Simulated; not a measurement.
# Ta_In (+2) in a 57-atom cell of In6WO12 (R-3), part 2 of 2

How does the lattice of In6WO12 (R-3) respond to Ta_In at charge +2, and which states lie at the filling edge? The model is a cell of 57 host atoms with 1 In taken out and 1 Ta put in.

Plane-wave PAW DFT, PBEsol and r2SCAN; relaxation and single points of a defect supercell at fixed charge in a uniform background.

So far: Set-up; Relaxation, PBEsol.

## 3. Single point on the relaxed structure

Level of this step: plane-wave PAW DFT, PBEsol; single point of a charged defect supercell on the structure relaxed with PBEsol.

The relaxed structure is kept and the sampling changed to a 2×2×2 shifted mesh. This run also reports how far each state near the gap is spread.

The sampling is now a 2×2×2 shifted mesh.

qp2.point/input.yaml reads:

```yaml
crystal:
  checkpoint: "../qp2.relax.run"
  host: checkpoint
total_charge: 2
basis:
  ecutwfc: 420
  xc_grid: 2
hamiltonian:
  xc: pbesol
kpoints:
  mp_grid: { grid: [2, 2, 2], shift: [0.5, 0.5, 0.5] }
scf:
  occupations: { method: fermi_dirac, width: 0.01 }
  max_iter: 60
output:
  forces: true
  eigenvalues: true
  charged_corrections:
    epsilon: [5.58, 5.58, 5.24]
    static_epsilon: [50.41, 50.41, 19.21]
    defect_position: [0.633269, 0.549593, 0.689131]
  eigenstates: { localisation: true }
  populations: true
checkpoint:
  read: "../qp2.relax.run"
  write: "../qp2.point.run"
  compress: false
  write_wavefunctions: false
  write_every: 100000
```

Launch:

```bash
$ dft run input.yaml --threads 4 --pin off --max-ram 7536MiB --backend cpu --events-out ev --progress --plain --runs-dir out
```

Numbers of over 12 decimals in the logs are rounded to 6 here.

The program printed:

```text
[...]
crystal.checkpoint: the structure is that of <dir>, a `relax` run, at its step 11: its result, under pbesol at a charge of 2 e; 57 atoms read, 0 with a starting moment; crystal.structure_sha256 for this input is
[...]
Crystal: 57 atoms, lattice volume = 702.406 Å³
Basis set: ecut = 420 eV, 13709 PW (Γ), exchange–correlation on 128×128×120 points (8 copies of the dense FFT grid, shifted against one another)
Bands: 302, of which v1, the nominal top of the filled ones, is band 245 counted from 1 (244 counted from 0)
Symmetry: 1 space group operations
[...]
k-points: 4 of 8 (time reversal used)
[...]
SCF iter   7: F=-154732.136249 eV  HF=-154732.136249 eV  |F-HF|=1.58e-8  |Δ(HF+E_count)|=   3.85e-8  Δρ=2.94e-6  dr2=5.87e-8  ethr=2.04e-11  ⟨swp⟩=5.0  Hψ=3885  notcnv=0
SCF 1 converged in 7 iterations: F = -154732.136249 eV  dr2 = 5.87e-8
[...]
SCF converged after 7 iterations
Free energy (F): -154732.136249 eV
[...]
Internal energy: -154732.136249 eV  (E = F + TS)
E sigma→0 (E₀):  -154732.136249 eV
Fermi energy:    10.408467 eV
[...]
--- Forces (eV/Å), atoms counted from 1 ---
  atom   1  In     0.00152145    -0.00272311    -0.01555114
  atom   2  In     0.00342254    -0.01116435    -0.00449556
  [... 2 atoms left out ...]
  atom   5  Ta     0.05279558    -0.01802756     0.01421192
  [... 6 atoms left out ...]
  atom  12  In    -0.01086527     0.00104328     0.00501897
  atom  13  In     0.02357630    -0.00754897     0.00108570
  [... 10 atoms left out ...]
  atom  24  O     -0.02792152     0.02637633    -0.03104615
  [... 1 atom left out ...]
  atom  26  O     -0.01512588    -0.00485174    -0.02066385
  [... 6 atoms left out ...]
  atom  33  O     -0.00582593     0.01908364     0.00478285
  [... 4 atoms left out ...]
  atom  38  O     -0.04455983     0.01110205     0.05939345
  [... 8 atoms left out ...]
  atom  47  O      0.01995274    -0.02618145    -0.01055361
  [... 5 atoms left out ...]
  atom  53  O      0.00341340     0.01721138     0.00214463
  [... 2 atoms left out ...]
  atom  56  O     -0.03447479     0.02428065     0.01217208
  [... 1 atom left out ...]
  max |Σ_I F_I| component: 4.23e-5 eV/Å
[...]
F Makov-Payne    = n/a  (the rows are of the electrons' constant alone; dft place-levels tells what screens the charge)
[...]
--- Band table (eV) ---
[...]
[... further k-points left out ...]
--- Löwdin populations: 57 sites ---
  site symbol       q [e]
     0     In     11.8160
     1     In     11.8128
  [... 2 atoms left out ...]
     4     Ta     11.1744
  [... 6 atoms left out ...]
    11     In     11.8305
    12     In     11.8180
  [... 10 atoms left out ...]
    23      O      6.6826
  [... 1 atom left out ...]
    25      O      6.6769
  [... 6 atoms left out ...]
    32      O      6.6760
  [... 4 atoms left out ...]
    37      O      6.6446
  [... 8 atoms left out ...]
    46      O      6.6847
  [... 5 atoms left out ...]
    52      O      6.6489
  [... 2 atoms left out ...]
    55      O      6.6535
  [... 1 atom left out ...]
  spilling = 0.003385 (of n_electrons = 490.000000)
```

It took 66 s on 4 threads of Arm Neoverse V1, shared host; peak memory 3.9 GiB; 4.3 min of CPU time.

Under PBEsol at a 2×2×2 shifted mesh the largest force component on this structure is 0.06 eV/Å.

From eigenstates.tsv, first k-point; energies on the run's zero. The participation number counts the atoms that a state is spread over, of 57; bands count from 0.

```
spin  band  energy (eV)  occupation  participation  largest share on  share
both   239        8.852        2.00           27.9               O56   0.07
both   240        8.884        2.00           30.0               O27   0.06
both   241        8.898        2.00           26.3               O26   0.10
both   242        8.956        2.00           31.6               O37   0.05
both   243        8.991        2.00           20.6               O46   0.11
both   244        9.028        2.00           16.7               O56   0.15
both   245       12.134        0.00           16.0               W19   0.16
both   246       12.174        0.00           17.3               W21   0.16
both   247       12.222        0.00           25.5               W20   0.10
both   248       12.297        0.00           14.1               W20   0.19
both   249       12.405        0.00           11.7               W21   0.21
```

Under PBEsol at the first k-point of a 2×2×2 shifted mesh, the highest filled state is spread over 17 of 57 atoms, and the lowest empty one, 3.11 eV above it, is spread over 16 of 57 atoms.

Löwdin populations of the atoms near the centre, and their excess over far atoms of the same element, which can also hold differences between inequivalent host sites (the log counts sites from 0):

```
atom  distance from the centre (Å)  electrons  excess
 Ta5                          0.18     11.174       -
 O33                          1.97      6.676   0.010
 O24                          1.99      6.683   0.017
 O38                          2.00      6.645  -0.021
 O56                          2.05      6.653  -0.012
 O26                          2.08      6.677   0.011
 O53                          2.10      6.649  -0.017
 O47                          2.46      6.685   0.019
```

## 4. Levels and charges at this geometry, r2SCAN

r2SCAN on the same structure is run to see how far the result rests on the functional, though not on the errors that semilocal functionals share; the sampling changes too, to one point at (¼, ¼, ¼), so differences hold both changes. This run also reports how far each state near the gap is spread.

The sampling is now one point at (¼, ¼, ¼).

qp2.r2scan/input.yaml, as its differences from qp2.point/input.yaml of step 3:

```diff
@@ -5,8 +5,8 @@
 basis:
-  ecutwfc: 420
+  ecutwfc: 500
   xc_grid: 2
 hamiltonian:
-  xc: pbesol
+  xc: r2scan
 kpoints:
-  mp_grid: { grid: [2, 2, 2], shift: [0.5, 0.5, 0.5] }
+  mp_grid: { grid: [1, 1, 1], shift: [0.25, 0.25, 0.25] }
 scf:
@@ -24,4 +24,3 @@
 checkpoint:
-  read: "../qp2.relax.run"
-  write: "../qp2.point.run"
+  write: "../qp2.r2scan.run"
   compress: false
```

The program printed:

```text
[...]
Crystal: 57 atoms, lattice volume = 702.406 Å³
Basis set: ecut = 500 eV, 17847 PW (Γ), exchange–correlation on 144×144×144 points (8 copies of the dense FFT grid, shifted against one another)
Bands: 302, of which v1, the nominal top of the filled ones, is band 245 counted from 1 (244 counted from 0)
Symmetry: 1 space group operations
[...]
k-points: 1
[...]
SCF iter   1: F=—  HF=-157049.026382 eV  |F-HF|=—  |Δ(HF+E_count)|=         —  Δρ=2.01e-2  dr2=2.40e0  dr2_τ=2.61e0  ethr=1.77e-3  ⟨swp⟩=6.0  Hψ=1228  notcnv=0
[...]
SCF iter  10: F=-157049.278570 eV  HF=-157049.278570 eV  |F-HF|=5.53e-8  |Δ(HF+E_count)|=   5.63e-8  Δρ=3.40e-6  dr2=7.84e-8  dr2_τ=1.18e-8  ethr=2.04e-11  ⟨swp⟩=11.0  Hψ=1419  notcnv=0
SCF 1 converged in 10 iterations: F = -157049.278570 eV  dr2 = 7.84e-8
[...]
SCF converged after 10 iterations
Free energy (F): -157049.278570 eV
[...]
[... 4 atoms left out ...]
  atom  38  O     -0.04886681     0.02416167     0.01864632
  [... 8 atoms left out ...]
  atom  47  O     -0.09078202    -0.00554726    -0.03233620
  [... 5 atoms left out ...]
  atom  53  O     -0.02365728     0.09095397     0.06283618
  [... 2 atoms left out ...]
  atom  56  O     -0.02533250     0.03462261    -0.08629188
  [... 1 atom left out ...]
  max |Σ_I F_I| component: 4.24e-3 eV/Å
[...]
--- Band table (eV) ---
[...]
--- Löwdin populations: 57 sites ---
  site symbol       q [e]
     0     In     11.7000
     1     In     11.6977
[...]
4     Ta     11.0409
[...]
11     In     11.7122
    12     In     11.7043
[...]
23      O      6.7503
  [... 1 atom left out ...]
    25      O      6.7457
[...]
32      O      6.7467
  [... 4 atoms left out ...]
    37      O      6.7111
  [... 8 atoms left out ...]
    46      O      6.7496
  [... 5 atoms left out ...]
    52      O      6.7126
  [... 2 atoms left out ...]
    55      O      6.7173
  [... 1 atom left out ...]
  spilling = 0.003582 (of n_electrons = 490.000000)
[key lines of the parts left out:]
Fermi energy:    10.554553 eV
```

Elapsed: 38 s, on 4 threads; peak memory 1.9 GiB.

Under r2SCAN at one point at (¼, ¼, ¼) the largest force component on this structure is 0.12 eV/Å, so it isn't at rest in these settings.

Under r2SCAN at one point at (¼, ¼, ¼), the highest filled state is spread over 19 of 57 atoms, and the lowest empty one, 3.55 eV above it, is spread over 11 of 57 atoms.

From the caveats of place-levels on the PBEsol run of this state at a 2×2×2 shifted mesh, each cut to its opening words:

- charge +2: how wide its charge is, is not read beside other atoms or cores, and a band state would take no correction
- charge +2: its displacements don't fall off away from the defect: farther atoms stand 0.044 Å off the host's places

## 5. Results

```
charge                                                                     : +2
total moment                                                               : none, the run has no spin polarisation
energy gained in the first finished relaxation of this state as set up     : 3.42 eV, from the randomly displaced start
largest displacement from the ideal sites (PBEsol)                         : 0.36 Å
neighbours of Ta5 (PBEsol)                                                 : O 1.94, O 2.01, O 2.03, O 2.04, O 2.14, O 2.15 Å
move of Ta5 off its site                                                   : 0.18 Å
highest filled state at the first k-point (PBEsol, 2×2×2 shifted mesh)     : spread over 17 of 57 atoms
lowest empty state at the first k-point (PBEsol, 2×2×2 shifted mesh)       : 3.11 eV above it, spread over 16 of 57 atoms
highest filled state at the first k-point (r2SCAN, one point at (¼, ¼, ¼)) : spread over 19 of 57 atoms
lowest empty state at the first k-point (r2SCAN, one point at (¼, ¼, ¼))   : 3.55 eV above it, spread over 11 of 57 atoms
```

**Reading.** At charge +2 the cell relaxes by 3.42 eV from its start (a figure that depends in part on that start) in its first finished relaxation; after the last one (PBEsol) atoms stand up to 0.36 Å from the ideal sites; at the first k-point (PBEsol, 2×2×2 shifted mesh) the highest filled state is spread over 17 of 57 atoms and the lowest empty one lies 3.11 eV above it. place-levels (PBEsol) holds charge +2 at 0 μB, and puts (+2/+1) at 2.12 eV (with band filling) above the valence top, with a gap of 2.03 eV. The energy fell by 3.417 eV from the randomly displaced start; against the sites as typed, O47 ends farthest off, by 0.36 Å, once the mean shift is taken out. Against a neutral run at the same places, place-levels reads the difference in charge as wide (3.98 Å where it is widest against the cell, wide from 1.43 Å); the carrier so read can be that of either run. Limits (PBEsol results): the images are only 8.9 Å apart; PBEsol makes the gap too small and tends to spread out bound carriers; spin–orbit coupling, which can matter with heavy atoms, is left out.

[Logs are printed without paths, hosts, clocks, repeated set-up lines and the standing remarks that a program may print on its own settings, such as how far it seeks lower states.]

[Hosts, paths, dates, database ids (printed as entryN), source tags and the programs' standing remarks are cut or masked in the printed files.]

[A defect's name tells the site on which it was built; relaxed atoms can leave that site.]

[For some hosts the program warned that the k-mesh of the response run may be too coarse for force constants and the static dielectric constant; such warnings are not shown here.]
